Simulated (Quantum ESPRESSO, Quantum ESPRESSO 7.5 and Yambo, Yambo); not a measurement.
# WSe2 (P6_3/mmc): Bethe-Salpeter spectra with Yambo

Wanted: excitons and ε₂ of WSe2 (P6_3/mmc), with cost.

Method: PBE and many-body steps on it, plane waves, in Quantum ESPRESSO 7.5 and Yambo 5.3.0.

Report form: the programs' logs are mostly left out.

The database entry behind the starting cell differs from later determinations by our own check (a about 0.2 % long), so it need not match the best structure at ambient conditions.

### 1. Starting point

It takes space group P6_3/mmc (No. 194, hexagonal). The conventional cell has a = 3.290 Å, b = 3.290 Å, c = 12.970 Å, α = 90.00°, β = 90.00°, γ = 120.00°. Nearest to W lie 6 Se at 2.53 Å. Nearest to Se lie 3 W at 2.53 Å. Farther neighbours and most contacts between anions are not listed.

The cell and positions come from the Crystallography Open Database and are kept as given unless a step says otherwise. Spin-orbit coupling is left out unless a step names it.

### 2. Empty states on the mesh, 3×3×1 mesh, 159 bands

This step: Quantum ESPRESSO 7.5; DFT, PBE, plane waves, norm-conserving pseudopotentials.

The sums over transitions need many empty states on a uniform mesh; this step solves for them.

Contents of pw.in:

```
&control
  calculation = 'nscf'
  prefix = 'x'
  outdir = 'o'
  pseudo_dir = 'pseudo'
/
&system
  ibrav = 0
  nat = 6
  ntyp = 2
  ecutwfc = 104.0
  nbnd = 159
  force_symmorphic = .true.
/
&electrons
  conv_thr = 1e-9
  electron_maxstep = 80
  diago_full_acc = .true.
  diago_thr_init = 5e-6
/
ATOMIC_SPECIES
  W 183.84 W.upf
  Se 78.971 Se.upf
CELL_PARAMETERS angstrom
  3.2900000000 -0.0000000000 0.0000000000
  -1.6450000000 2.8492235785 0.0000000000
  0.0000000000 0.0000000000 12.9700000000
ATOMIC_POSITIONS crystal
  W 0.3333333333 0.6666666667 0.2500000000
  W 0.6666666667 0.3333333333 0.7500000000
  Se 0.3333333333 0.6666666667 0.6210000000
  Se 0.6666666667 0.3333333333 0.1210000000
  Se 0.3333333333 0.6666666667 0.8790000000
  Se 0.6666666667 0.3333333333 0.3790000000
K_POINTS automatic
  3 3 1 0 0 0
```

The run is started by

```sh
> OMP_NUM_THREADS=1 mpirun -n 8 pw.x -nk 4 -in pw.in > pw.out
```

The job ended after 20 s (8 MPI ranks of Arm Neoverse V1, shared host; peak memory 1.1 GiB; 2.5 min of CPU time).

Numbers from this step:

- gap: 1.330 eV
- k of the valence top: 0, 0, 0
- k of the conduction bottom: 0.3333, 0.3333, 0
- least direct gap: 1.524 eV
- k points computed: 3
- lowest point of the top converged band, above the valence top: 40.21 eV

On this mesh the gap is 1.330 eV.

The density comes from a self-consistent run that is not shown.

### 3. Conversion and set-up

This step: Yambo 5.3.0; conversion and set-up on PBE, plane waves, norm-conserving pseudopotentials.

The states are converted to the many-body program's format and the q mesh is built.

The run is started by

```sh
> (cd o/x.save; p2y > p2y.log; mv SAVE ../..); yambo > setup.log
```

### 4. Screening and self-energy, 3×3×1 mesh, 159 bands, screening to 95.2 eV

G0W0 replaces the xc potential by the self-energy, built once from these orbitals. Only a window of levels is corrected, while the sums run over the empty bands that the input names.

This step: G0W0 on PBE, plane waves, norm-conserving pseudopotentials.

Contents of gw1.in:

```
HF_and_locXC
gw0
dyson
ppa
em1d
rim_cut
RandQpts= 1000000
RandGvec= 1 RL
EXXRLvcs= 104 Ry
VXCRLvcs= 416 Ry
Chimod= "HARTREE"
% BndsRnXp
 1 | 159 |
%
NGsBlkXp= 7 Ry
% LongDrXp
 1 | 1 | 1 |
%
% GbndRnge
 1 | 159 |
%
DysSolver= "n"
ExtendOut
PPAPntXp= 27.21138 eV
% QPkrange
 1 | 1 | 61 | 64 |
 3 | 3 | 61 | 64 |
%
```

The run is started by

```sh
> OMP_NUM_THREADS=2 mpirun -n 4 yambo -F gw1.in -J gw1 -C gw1 > gw1.log
```

Numbers from this step:

| Property | Result |
| --- | --- |
| G0W0 gap on the points computed | 1.887 eV |
| starting gap on the mesh | 1.330 eV |
| k of the valence top | 0, 0, 0 |
| k of the conduction bottom | 0.3333, 0.3333, 0 |
| least direct G0W0 gap on the computed points | 2.136 eV |

The gap on the mesh goes from 1.33 eV to 1.89 eV, a correction of +0.56 eV.

The gap opens by 0.557 eV; the next steps shift the empty bands rigidly by 0.612 eV, the correction at the start's least direct gap. The exciton steps add spin-orbit coupling, which this shift does not hold.

### 5. Empty states on the mesh, 3×3×1 mesh, 180 bands

This step: Quantum ESPRESSO 7.5; DFT, PBE with spin-orbit coupling, plane waves, norm-conserving pseudopotentials.

Changes to pw.in since step 2:

```diff
@@ -11,4 +11,6 @@
   ecutwfc = 104.0
-  nbnd = 159
+  nbnd = 180
   force_symmorphic = .true.
+  noncolin = .true.
+  lspinorb = .true.
 /
```

The run is started by

```sh
> OMP_NUM_THREADS=1 mpirun -n 8 pw.x -nk 4 -in pw.in > pw.out
```

It took 38 s on 8 MPI ranks; peak memory 2 GiB; 4.9 min of CPU time.

This step gave:

```
gap                                                           : 1.205 eV
k of the valence top                                          : 0, 0, 0
k of the conduction bottom                                    : 0.3333, 0.3333, 0
least direct gap                                              : 1.312 eV
k points computed                                             : 3
lowest point of the top converged band, above the valence top : 15.27 eV
```

On this mesh the gap is 1.205 eV.

The density comes from a self-consistent run that is not shown, made with spin-orbit coupling and fully relativistic files.

### 6. Conversion and set-up

This step: Yambo 5.3.0; conversion and set-up on PBE with spin-orbit coupling, plane waves, norm-conserving pseudopotentials.

The run is started by

```sh
> (cd o/x.save; p2y > p2y.log; mv SAVE ../..); yambo > setup.log
```

### 7. Excitons

Light makes an electron and a hole together. The Bethe-Salpeter equation adds their screened attraction and their exchange, in a window of bands around the gap.

This step: Bethe-Salpeter equation on PBE with a scissors shift with spin-orbit coupling, plane waves, norm-conserving pseudopotentials.

Contents of bse3.in:

```
optics
bss
bse
em1s
dipoles
rim_cut
RandQpts= 1000000
RandGvec= 1 RL
Chimod= "HARTREE"
BSKmod= "SEX"
BSEmod= "resonant"
BSSmod= "d"
BSENGexx= 20 Ry
BSENGBlk= 4 Ry
% BSEQptR
 1 | 1 |
%
% BSEBands
 119 | 132 |
%
% BEnRange
 0 | 4 | eV
%
% BDmRange
 0.1 | 0.1 | eV
%
BEnSteps= 81
% BLongDir
 1 | 0 | 0 |
%
% BndsRnXs
 89 | 180 |
%
NGsBlkXs= 4 Ry
% LongDrXs
 1 | 1 | 1 |
%
% KfnQP_E
 0.612 | 1.0 | 1.0 |
%
WRbsWF
FFTGvecs= 47 Ry
```

The run is started by

```sh
> OMP_NUM_THREADS=4 mpirun -n 2 yambo -F bse3.in -J bse3 -C bse3 > bse3.log
```

This step gave:

* transitions in the window: 432
* direct gap of the transition levels: 1.924 eV
* lowest state: 1.429 eV
* first strong exciton (over a fiftieth of the strongest listed): 1.540 eV
* binding of the lowest state below the direct gap: 0.4953 eV
* Coulomb term of one mesh cell: 0.2342 eV

The lowest state lies at 1.429 eV, 0.495 eV under the direct gap.

Lines within 3 meV are set at the lowest of them, and the highest group, which the list may cut short, is left out. Lines of the exciton spectrum (strongest = 100):

| position (eV) | lines merged | strength, relative |
| --- | --- | --- |
| 1.429 | 2 | 0.0 |
| 1.437 | 1 | 0.0 |
| 1.449 | 1 | 0.0 |
| 1.540 | 4 | 100 |
| 1.857 | 8 | 74 |
| 2.104 | 4 | 43 |

Field along x; broadening 0.1 eV; transition window only. Limits: finite bands, cutoff and mesh; coarse k mesh. Table of ε₂ by photon energy; read off at these points:

| photon energy (eV) | BSE | no electron-hole interaction |
| --- | --- | --- |
| 0.00 | 0.340 | 0.242 |
| 0.10 | 0.38 | 0.265 |
| 0.20 | 0.429 | 0.291 |
| 0.30 | 0.488 | 0.322 |
| 0.45 | 0.605 | 0.380 |
| 0.55 | 0.709 | 0.427 |
| 0.65 | 0.846 | 0.485 |
| 0.75 | 1.03 | 0.556 |
| 0.85 | 1.29 | 0.645 |
| 0.95 | 1.67 | 0.758 |
| 1.10 | 2.70 | 1.000 |
| 1.20 | 4.10 | 1.24 |
| 1.30 | 7.08 | 1.57 |
| 1.40 | 15.0 | 2.08 |
| 1.50 | 36.4 | 2.91 |
| 1.55 | 42.5 | 3.53 |
| 1.60 | 33.8 | 4.38 |
| 1.75 | 22.3 | 10.2 |
| 1.85 | 35.2 | 23.2 |
| 1.95 | 23.1 | 54.6 |
| 2.05 | 20.7 | 41.9 |
| 2.15 | 19.0 | 18.6 |
| 2.25 | 8.72 | 13.6 |
| 2.40 | 4.05 | 27.8 |
| 2.50 | 3.31 | 25.8 |
| 2.60 | 2.89 | 11.3 |
| 2.70 | 2.86 | 5.93 |
| 2.80 | 3.65 | 4.02 |
| 2.90 | 6.00 | 3.43 |
| 3.05 | 13.4 | 4.61 |
| 3.15 | 12.3 | 7.90 |
| 3.25 | 9.75 | 11.3 |
| 3.35 | 8.02 | 7.63 |
| 3.45 | 11.4 | 6.39 |
| 3.55 | 19.8 | 4.80 |
| 3.70 | 11.6 | 5.26 |
| 3.80 | 10.00 | 9.12 |
| 3.90 | 14.9 | 14.6 |
| 4.00 | 19.3 | 20.0 |

### 8. Spectrum in a wider window

Contents of bse4.in:

```
optics
bss
bse
em1s
dipoles
rim_cut
RandQpts= 1000000
RandGvec= 1 RL
Chimod= "HARTREE"
BSKmod= "SEX"
BSEmod= "resonant"
BSSmod= "h"
BSENGexx= 20 Ry
BSENGBlk= 4 Ry
% BSEQptR
 1 | 1 |
%
% BSEBands
 101 | 144 |
%
% BEnRange
 0 | 7 | eV
%
% BDmRange
 0.1 | 0.1 | eV
%
BEnSteps= 141
% BLongDir
 1 | 0 | 0 |
%
% BndsRnXs
 89 | 180 |
%
NGsBlkXs= 4 Ry
% LongDrXs
 1 | 1 | 1 |
%
% KfnQP_E
 0.612 | 1.0 | 1.0 |
%
BSHayTrs= -0.02
FFTGvecs= 47 Ry
```

The run is started by

```sh
> OMP_NUM_THREADS=4 mpirun -n 2 yambo -F bse4.in -J bse4,bse3_W -C bse4 > bse4.log
```

This step gave:

* transitions in the window: 4320
* direct gap of the transition levels: 1.924 eV

The ε₂ has structure finer than the step of the table below, so its rows give means over 0.25 eV, whole bins alone (the curve runs from 0 to 7 eV). Peaks (eV: height): BSE 1.550: 44.2, 1.850: 37.6, 3.850: 38.7, 6.100: 22.1; no electron-hole interaction 2.000: 58.1, 2.450: 32.5, 4.300: 34.8, 6.400: 19.9.

Field along x; broadening 0.1 eV; transition window only. Limits: finite bands, cutoff and mesh; coarse k mesh; exciton not shown settled in the k mesh. ε₂ against photon energy; means over each step:

| photon energy (eV) | BSE | no electron-hole interaction |
| --- | --- | --- |
| 0.25 | 0.547 | 0.354 |
| 0.50 | 0.770 | 0.456 |
| 0.75 | 1.20 | 0.619 |
| 1.00 | 2.26 | 0.905 |
| 1.25 | 6.86 | 1.50 |
| 1.50 | 31.6 | 3.20 |
| 1.75 | 28.3 | 13.0 |
| 2.00 | 24.6 | 42.7 |
| 2.25 | 10.9 | 17.3 |
| 2.50 | 3.98 | 22.5 |
| 2.75 | 4.99 | 5.62 |
| 3.00 | 13.3 | 4.69 |
| 3.25 | 12.4 | 9.74 |
| 3.50 | 23.4 | 6.90 |
| 3.75 | 33.1 | 10.4 |
| 4.00 | 26.0 | 23.4 |
| 4.25 | 10.8 | 31.9 |
| 4.50 | 8.07 | 21.7 |
| 4.75 | 6.73 | 8.49 |
| 5.00 | 4.56 | 5.57 |
| 5.25 | 3.15 | 6.94 |
| 5.50 | 4.56 | 4.72 |
| 5.75 | 8.90 | 4.76 |
| 6.00 | 14.8 | 10.0 |
| 6.25 | 15.2 | 13.5 |
| 6.50 | 6.12 | 15.0 |
| 6.75 | 4.52 | 6.20 |

### 9. The runs together

| run | mesh | transitions | broadening (eV) | direct gap (eV) | lowest state (eV) | binding (eV) | mesh cell's term (eV) | tallest peak (eV) | height |
| --- | --- | --- | --- | --- | --- | --- | --- | --- | --- |
| excitons | 3×3×1 | 432 | 0.1 | 1.924 | 1.429 | 0.495 | 0.234 | 1.55 | 42.5 |
| spectrum in a wider window | 3×3×1 | 4320 | 0.1 | 1.924 | - | - | - | 1.55 | 44.2 |

### 10. Outcome

```
excitons                   : lowest state 1.429 eV
spectrum in a wider window : tallest peak 1.6 eV
```

What this shows: On the 3×3×1 mesh the lowest exciton lies at 1.429 eV, 0.495 eV below the direct gap; one cell of the mesh carries a screened Coulomb term of 0.23 eV by a cubic estimate, rough for this lattice, so this binding is not shown settled. That state is dark or weak; the first strong one lies at 1.540 eV. Bindings below are those of the lowest state. Spectrum in a wider window, against «excitons (3×3×1)»: the tallest peak stays (keys changed: BSEBands, BSSmod, BEnSteps, BEnRange, BSHayTrs and the band window). Lines within a few meV of each other can be one level split by numerical noise, or distinct levels. Screening is static and electronic alone, and only transitions inside the band window count. The 3×3×1 mesh is coarse for this cell, which bears on the long-range parts of exchange and screening.

[Paths, hosts, dates, memory and timing lines, banners, echoed tables and standing remarks are left out of the program output.]

[Logs are printed without paths, hosts, clocks, repeated set-up lines and the standing remarks that a program may print on its own settings, such as how far it seeks lower states.]

[Runs of the session that timed out or met a known fault of the program may be left out.]

[Hosts, paths, dates, database ids (printed as entryN), source tags and the programs' standing remarks are cut or masked in the printed files.]
